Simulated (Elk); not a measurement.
# Does EuAl2Ge2 carry moments in Elk?

Wanted: the moments of EuAl2Ge2 and the energy gained by spin polarisation.

Program: Elk 11.2.3 (patched build). Level of theory: PBE; all-electron APW+lo, Dirac cores, scalar-relativistic bands. Results are calculated unless marked as measured.

**Measured values to reproduce.**

For EuAl2Ge2, trigonal CaAl2Si2-type (flux-grown single crystal, 2 K), “Anisotropic magnetism and electronic structure of trigonal EuAl2Ge2 single crystals” (2023, arxiv:2301.09613) gives, by isothermal magnetization: moment (saturation moment per Eu) 7 ± 0.5 μB [field-saturated moment from magnetization, not the zero-field ordered moment].

**1. Set-up**

It takes space group P-3m1 (No. 164, trigonal). The conventional cell has a = 4.214 Å, b = 4.214 Å, c = 7.320 Å, α = 90.00°, β = 90.00°, γ = 120.00°. Eu has 6 Ge at 3.13 Å nearest. Al has 4 Ge at 2.53 to 2.71 Å nearest. Nearest to Ge lie 4 Al at 2.53 to 2.71 Å and 3 Eu at 3.13 Å. Farther neighbours are not listed.

**2. Start 1: ferro +**

Parallel moments need no larger cell; this start tests for a ferromagnetic state only.

Moments are seeded by fields in the spheres (the last three columns under atoms), set against the wanted direction and reduced each loop.

The input, elk.in:

```
tasks
  0
  33
  73

xctype
  20

reducebf
  0.6

epsengy
  1e-05

maxscl
  100

rgkmax
  7.0

nempty
  12

swidth
  0.003

lmaxi
  3

spinpol
  .true.

sppath
  './'

avec
  7.96330588917 0.00000000000 0.00000000000
  -3.98165294459 6.89642519804 0.00000000000
  0.00000000000 0.00000000000 13.83279523226

atoms
  3
  'Eu.in'
  1
  0.0000000000 0.0000000000 0.0000000000   0.000000 0.000000 -0.375000
  'Al.in'
  2
  0.3333333333 0.6666666667 0.6383000000   0.000000 0.000000 0.000000
  0.6666666667 0.3333333333 0.3617000000   0.000000 0.000000 0.000000
  'Ge.in'
  2
  0.3333333333 0.6666666667 0.2684000000   0.000000 0.000000 0.000000
  0.6666666667 0.3333333333 0.7316000000   0.000000 0.000000 0.000000

ngridk
  8 8 4

plot3d
  0 0 0
  1 0 0
  0 1 0
  0 0 1
  22 22 37
```

On the command line:

```bash
$ OMP_NUM_THREADS=2 elk
```

Numbers of over 12 decimals in the logs are rounded to 6 here.

The log of the run:

```text
Warning(gndstate): core states of species 2 leak from the muffin-tin :   0.4656338696E-03
Warning(gndstate): core states of species 3 leak from the muffin-tin :   0.3408539259E-03

--- INFO.OUT ---
┌─────────────────────────┐
│ Elk code version 11.2.3 │
└─────────────────────────┘

All units are atomic (Hartree, Bohr, etc.)

┌─────────────────────────────────────────────────┐
│ Ground-state run starting from atomic densities │
└─────────────────────────────────────────────────┘

Lattice vectors :
   7.963305889       0.000000000       0.000000000
  -3.981652945       6.896425198       0.000000000
   0.000000000       0.000000000       13.83279523

Reciprocal lattice vectors :
  0.7890171990      0.4555392922      -0.000000000
   0.000000000      0.9110785844       0.000000000
   0.000000000      -0.000000000      0.4542238356

Unit cell volume      :    759.6741987
Brillouin zone volume :   0.3265218351

Muffin-tin inner radius fraction :   0.1000000000E-01

Nuclei treated as point charges

Species : 1 (Eu)
 parameters loaded from : Eu.in
 name : europium
 nuclear charge    :   -63.00000000
 electronic charge :    63.00000000
 atomic mass :    277013.4259
 muffin-tin radius :    2.800000000
 number of radial points in muffin-tin :   1393
 inner part over the whole radius :   0.9899008687E-02
 number on inner part of muffin-tin    :    997
 approximate nuclear radius :   0.9548609764E-04
 number of mesh points to nuclear radius :    510
 atomic positions (lattice), magnetic fields (Cartesian) :
  1 :   0.00000000  0.00000000  0.00000000    0.00000000  0.00000000 -0.37500000

Species : 2 (Al)
 parameters loaded from : Al.in
 name : aluminium
 nuclear charge    :   -13.00000000
 electronic charge :    13.00000000
 atomic mass :    49184.33496
 muffin-tin radius :    2.200000000
 number of radial points in muffin-tin :    793
 inner part over the whole radius :   0.9821194981E-02
 number on inner part of muffin-tin    :    552
 approximate nuclear radius :   0.5839653600E-04
 number of mesh points to nuclear radius :    244
 atomic positions (lattice), magnetic fields (Cartesian) :
  1 :   0.33333333 -0.33333333 -0.36170000    0.00000000  0.00000000  0.00000000
  2 :  -0.33333333  0.33333333  0.36170000    0.00000000  0.00000000  0.00000000

Species : 3 (Ge)
 parameters loaded from : Ge.in
 name : germanium
 nuclear charge    :   -32.00000000
 electronic charge :    32.00000000
 atomic mass :    132414.6196
 muffin-tin radius :    2.400000000
 number of radial points in muffin-tin :    993
 inner part over the whole radius :   0.9906635991E-02
 number on inner part of muffin-tin    :    702
 approximate nuclear radius :   0.7637961215E-04
 number of mesh points to nuclear radius :    340
 atomic positions (lattice), magnetic fields (Cartesian) :
  1 :   0.33333333 -0.33333333  0.26840000    0.00000000  0.00000000  0.00000000
  2 :  -0.33333333  0.33333333 -0.26840000    0.00000000  0.00000000  0.00000000

Total number of atoms per unit cell :    5
Total muffin-tin volume :    296.9684704
 ratio of muffin-tin to unit cell volume :   0.3909155673

Spin treatment :
 spin-polarised
 global magnetic field (Cartesian) :    0.000000000       0.000000000       0.000000000
 collinear magnetisation in z-direction

Number of Bravais lattice symmetries :   24
Number of crystal symmetries         :   12
Crystal has inversion symmetry
Real symmetric eigensolver will be used

k-point grid :      8     8     4
k-point offset :    0.000000000       0.000000000       0.000000000
k-point set is reduced with full crystal symmetry group
Total number of k-points :       35

Muffin-tin radius times maximum |G+k| :    7.000000000
 using average radius
Maximum |G+k| for APW functions       :    2.916666667
Maximum (1/2)|G+k|²                   :    4.253472222
Maximum |G| for potential and density :    12.00000000
Constant for pseudocharge density :    8
 order of it for each species :   15  15  15
 order of it for pair densities of each species (exact exchange by exxq0 0: 15) :   13   7  10
Radial integration step length :    1

G-vector grid sizes :     32    32    54
Number of G-vectors :    22205

Maximum angular momentum used for
 APW functions            :    8
 outer part of muffin-tin :    6
 inner part of muffin-tin :    3

Total nuclear charge    :   -153.0000000
Total core charge       :    90.00000000
Total valence charge    :    63.00000000
Total excess charge     :    0.000000000
Total electronic charge :    153.0000000

Effective Wigner radius, rₛ :    1.058317016

Number of empty states         :     60
Total number of valence states :    184
Total number of core states    :     90

Third-order local-orbitals added for an l without core states : T
Total number of local-orbitals :     94

Exchange-correlation functional :     20     0     0
 Perdew-Burke-Ernzerhof, Phys. Rev. Lett. 77, 3865 (1996)
 gradient requirement :    1
 generalised gradient approximation (GGA)

Smearing type :    3
 Fermi-Dirac
Smearing width :   0.3000000000E-02
Effective electronic temperature (K) :    947.3250744

Mixing type :    3
 Broyden mixing, J. Phys. A: Math. Gen. 17, L317 (1984)

Kohn-Sham potential initialised from atomic data

┌──────────────────────────────┐
│ Self-consistent loop started │
└──────────────────────────────┘

┌─────────────────┐
│ Loop number : 1 │
└─────────────────┘

Energies :
 Fermi                       :     0.197867
 sum of occupied eigenvalues :     -9365.2267398184
 electron kinetic            :      16520.858450117
 core electron kinetic       :      15951.071662412
 Coulomb                     :     -31617.644457075
 Coulomb potential           :     -25459.700872699
 nuclear-nuclear             :     -1440.2013929112
 electron-nuclear            :     -34921.658180948
 Hartree                     :      4744.2151167839
 Madelung                    :     -18887.794020726
 xc potential                :     -426.10240215270
 xc effective B-field        :    -0.188232
 external B-field            :      0.000000
 exchange                    :     -428.56834586534
 correlation                 :     -7.683872
 electron entropic           :    -0.12406231505270E-01
 total energy                :     -15533.050630792
 (external B-field energy excluded from total)

Density of states at Fermi energy :    461.0679820
 (states/Hartree/unit cell)

Estimated indirect band gap :   0.3293336764E-04
 from k-point 13 to k-point 26
Estimated direct band gap   :   0.3562818193E-03
 at k-point 19

Charges :
 core                        :    90.00000000
 valence                     :    63.00000000
 interstitial                :    9.763919469
 muffin-tins (core leakage)
  species : 1 (Eu)
[...]
atom 2                    :  -0.3907123758E-02
 total in muffin-tins        :    3.806529064
 total moment                :    4.033351567

┌─────────────────┐
│ Loop number : 2 │
└─────────────────┘

Energies :
 Fermi                       :     0.181350
 sum of occupied eigenvalues :     -9366.4919935367
 electron kinetic            :      16539.564733583
 core electron kinetic       :      15948.327287708
 Coulomb                     :     -31640.231649225
 Coulomb potential           :     -25417.719507051
 nuclear-nuclear             :     -1440.2013929112
 electron-nuclear            :     -35008.942701406
 Hartree                     :      4808.9124450919
 Madelung                    :     -18931.371895700
 xc potential                :     -487.95392122256
 xc effective B-field        :    -0.331870
 external B-field            :      0.000000
 exchange                    :     -430.25102451819
 correlation                 :     -7.694140
 electron entropic           :    -0.10424725860687E-01
 total energy                :     -15538.622504931
 (external B-field energy excluded from total)

Density of states at Fermi energy :    367.7113557
 (states/Hartree/unit cell)

Estimated indirect band gap :   0.1290244117E-03
 from k-point 11 to k-point 28
Estimated direct band gap   :   0.9475113315E-03
 at k-point 28

Charges :
 core                        :    90.00000000
 valence                     :    63.00000000
 interstitial                :    9.057607349
 muffin-tins (core leakage)
  species : 1 (Eu)
   atom 1                    :    59.54490269     (  0.1891561276E-04)
  species : 2 (Al)
   atom 1                    :    11.25171446     (  0.4837199045E-03)
   atom 2                    :    11.25171446     (  0.4837199045E-03)
  species : 3 (Ge)
   atom 1                    :    30.94703052     (  0.3472724320E-03)
   atom 2                    :    30.94703052     (  0.3472724320E-03)
 total in muffin-tins        :    143.9423927
 total calculated charge     :    152.9979611
 total charge                :    153.0000000
 error                       :   0.2038899703E-02

Moments :
 interstitial                :   0.2970483848
 muffin-tins
  species : 1 (Eu)
   atom 1                    :    5.083008496
  species : 2 (Al)
   atom 1                    :   0.7271511259E-02
   atom 2                    :   0.7271511259E-02
  species : 3 (Ge)
   atom 1                    :   0.5578630840E-03
   atom 2                    :   0.5578630840E-03
 total in muffin-tins        :    5.098667245
 total moment                :    5.395715629

RMS change in Kohn-Sham potential (target) :    2.511926673     (  0.1000000000E-05)
Absolute change in total energy (target)   :    5.571874139     (  0.1000000000E-04)

[... loops 3 to 22 left out ...]

┌──────────────────┐
│ Loop number : 23 │
└──────────────────┘

Energies :
 Fermi                       :     0.226799
 sum of occupied eigenvalues :     -9355.7191281085
 electron kinetic            :      16573.992084143
 core electron kinetic       :      15950.478994458
 Coulomb                     :     -31669.942561428
 Coulomb potential           :     -25355.650467768
 nuclear-nuclear             :     -1440.2013929112
 electron-nuclear            :     -35130.496665740
 Hartree                     :      4900.7554972229
 Madelung                    :     -18992.117327544
 xc potential                :     -573.47090609399
 xc effective B-field        :    -0.589838
 external B-field            :      0.000000
 exchange                    :     -432.73235076230
 correlation                 :     -7.710810
 electron entropic           :    -0.18873097541827E-02
 total energy                :     -15536.395524950
 (external B-field energy excluded from total)

Density of states at Fermi energy :    49.93139318
 (states/Hartree/unit cell)

Estimated indirect band gap :   0.1279865764E-02
 from k-point 1 to k-point 2
Estimated direct band gap   :   0.4657067180E-02
 at k-point 2

Charges :
 core                        :    90.00000000
 valence                     :    63.00000000
 interstitial                :    8.122266089
 muffin-tins (core leakage)
  species : 1 (Eu)
   atom 1                    :    61.10674642     (  0.1794817402E-04)
  species : 2 (Al)
   atom 1                    :    11.17818796     (  0.4656338699E-03)
   atom 2                    :    11.17818796     (  0.4656338699E-03)
  species : 3 (Ge)
   atom 1                    :    30.70730578     (  0.3408539267E-03)
   atom 2                    :    30.70730578     (  0.3408539267E-03)
 total in muffin-tins        :    144.8777339
 total calculated charge     :    152.9981544
 total charge                :    153.0000000
 error                       :   0.1845589833E-02

Moments :
 interstitial                :   0.2010747270
 muffin-tins
  species : 1 (Eu)
   atom 1                    :    6.788729374
  species : 2 (Al)
   atom 1                    :  -0.7223435264E-02
   atom 2                    :  -0.7223435264E-02
  species : 3 (Ge)
   atom 1                    :  -0.3430710002E-01
   atom 2                    :  -0.3430710002E-01
 total in muffin-tins        :    6.705668304
 total moment                :    6.906743031

RMS change in Kohn-Sham potential (target) :   0.1409634156E-06 (  0.1000000000E-05)
Absolute change in total energy (target)   :   0.6541544280E-05 (  0.1000000000E-04)

Convergence targets achieved

┌──────────────────┐
│ Loop number : 24 │
└──────────────────┘

Energies :
 Fermi                       :     0.226799
 sum of occupied eigenvalues :     -9355.7191249991
 electron kinetic            :      16573.992077910
 core electron kinetic       :      15950.478997932
 Coulomb                     :     -31669.942552041
 Coulomb potential           :     -25355.650492498
 nuclear-nuclear             :     -1440.2013929112
 electron-nuclear            :     -35130.496622115
 Hartree                     :      4900.7554629852
 Madelung                    :     -18992.117305792
 xc potential                :     -573.47087215325
 xc effective B-field        :    -0.589838
 external B-field            :      0.000000
 exchange                    :     -432.73234998879
 correlation                 :     -7.710810
 electron entropic           :    -0.18873151021323E-02
 total energy                :     -15536.395521022
 (external B-field energy excluded from total)

Density of states at Fermi energy :    49.93153270
 (states/Hartree/unit cell)

Estimated indirect band gap :   0.1279888945E-02
 from k-point 1 to k-point 2
Estimated direct band gap   :   0.4657081862E-02
 at k-point 2

Charges :
 core                        :    90.00000000
 valence                     :    63.00000000
 interstitial                :    8.122266365
 muffin-tins (core leakage)
  species : 1 (Eu)
   atom 1                    :    61.10674578     (  0.1794817423E-04)
  species : 2 (Al)
   atom 1                    :    11.17818808     (  0.4656338696E-03)
   atom 2                    :    11.17818808     (  0.4656338696E-03)
  species : 3 (Ge)
   atom 1                    :    30.70730585     (  0.3408539259E-03)
   atom 2                    :    30.70730585     (  0.3408539259E-03)
 total in muffin-tins        :    144.8777336
 total calculated charge     :    152.9981544
 total charge                :    153.0000000
 error                       :   0.1845589863E-02

Moments :
 interstitial                :   0.2010742158
 muffin-tins
  species : 1 (Eu)
   atom 1                    :    6.788728767
  species : 2 (Al)
   atom 1                    :  -0.7223465855E-02
   atom 2                    :  -0.7223465855E-02
  species : 3 (Ge)
   atom 1                    :  -0.3430688759E-01
   atom 2                    :  -0.3430688759E-01
 total in muffin-tins        :    6.705668060
 total moment                :    6.906742276

┌──────────────────────────────┐
│ Self-consistent loop stopped │
└──────────────────────────────┘

Warning : core states of species 2 leak from the muffin-tin :   0.4656338696E-03

Warning : core states of species 3 leak from the muffin-tin :   0.3408539259E-03

Wrote STATE.OUT
```

The job ended after 11 min (2 threads of Arm Neoverse V2, shared host; peak memory 0.38 GiB; 21 min of CPU time).

Spin moment in the muffin-tin sphere by atom:

| atom | spin moment in the muffin-tin sphere (μB) |
| --- | --- |
| Eu1 | 6.79 |
| Al2 | -0.01 |
| Al3 | -0.01 |
| Ge4 | -0.03 |
| Ge5 | -0.03 |

Read from the output:

* density of states at the Fermi level: 1.835 states/eV/cell
* moment between the spheres: 0.2011 μB
* magnetization: 6.907 μB
* final state: ferromagnetic

After 24 cycles the largest moment stands at 6.79 μB.

(Continued in part 2 of 2.)

[Logs and program files are shortened in this print: banners, set-up blocks, solver, clock and traceback lines can be left out without a mark of their own.]

[Logs are printed without paths, hosts, clocks, repeated set-up lines and the standing remarks that a program may print on its own settings, such as how far it seeks lower states.]

[Hosts, paths, dates, database ids (printed as entryN), source tags and the programs' standing remarks are cut or masked in the printed files.]

[Where a cell is said to come from a database of computed structures, the database is the Materials Project.]
